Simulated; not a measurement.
The crystal is ZnSiAs2 (I-42d).

```yaml
crystal:
  lattice:
    - [-2.80348, 2.80348, 5.46934]
    - [2.80348, -2.80348, 5.46934]
    - [2.80348, 2.80348, -5.46934]
  atoms:
    - { symbol: Zn, position: [0.00000, 0.00000, 0.00000] }
    - { symbol: Zn, position: [0.75000, 0.25000, 0.50000] }
    - { symbol: Si, position: [0.50000, 0.50000, 0.00000] }
    - { symbol: Si, position: [0.25000, 0.75000, 0.50000] }
    - { symbol: As, position: [0.87500, 0.86221, 0.48721] }
    - { symbol: As, position: [0.13779, 0.62500, 0.01279] }
    - { symbol: As, position: [0.61221, 0.12500, 0.98721] }
    - { symbol: As, position: [0.37500, 0.38779, 0.51279] }
```

The cell and positions are those that the Materials Project relaxed with its own functionals (PBE, PBE+U or r2SCAN), kept fixed.

Gaps computed with an electronic-structure code without a self-energy: LDA 0.94 eV and LDA+SOC 0.88 eV. The mean ε∞ by LDA perturbation theory is 13.33.

**Question.** What gap should G0W0 on LDA give (4×4×4 mesh, 942 empty bands, screening to 180 eV, PAW set soft_1 files)?

About 1.61 eV: on its mesh the run moves the gap from 0.94 eV by +0.67 eV. A band edge moves to another state on the way. One-shot corrections scale roughly with one over ε∞, here 0.08. Spin-orbit coupling is not in that value; its −0.06 eV at the LDA level would bring it to about 1.55 eV. Bands and cutoff are finite, so the gap is not at the basis limit. The miss can reach some tenths of an eV and take either sign; the mesh is an error of its own. The many-body steps are scalar-relativistic: spin-orbit coupling is not in them.

Wall times in the study that this comes from, which may hold more runs than are used here (ZnSiAs2, 8 atoms, cutoff 420 eV), all on 1 × NVIDIA GB200 (shared by up to 2 runs) with 24 threads of Arm Neoverse V2, shared host:

| run | level | k-mesh | empty bands | screening cutoff | frequencies | wall time |
| --- | --- | --- | --- | --- | --- | --- |
| SCF and bands | LDA | 6×6×6 | – | – | – | 1.6 s |
| G0W0 | LDA | 4×4×4 | 942 | 180 eV | contour deformation | 39 s |
| SCF and bands | LDA, spin-orbit | 6×6×6 | – | – | – | 2.3 s |
| dielectric response | LDA | 6×6×6 | – | – | – | 27 s |

[Paths, hosts, dates, memory and timing lines, banners, echoed tables and standing remarks are left out of the program output.]

[Logs are printed without paths, hosts, clocks, repeated set-up lines and the standing remarks that a program may print on its own settings, such as how far it seeks lower states.]

[Runs of the session that timed out or met a known fault of the program may be left out.]

[Cells called generated may have been cut or substituted from an entry of the Crystallography Open Database or the Materials Project.]

[Hosts, paths, dates, database ids (printed as entryN), source tags and the programs' standing remarks are cut or masked in the printed files.]
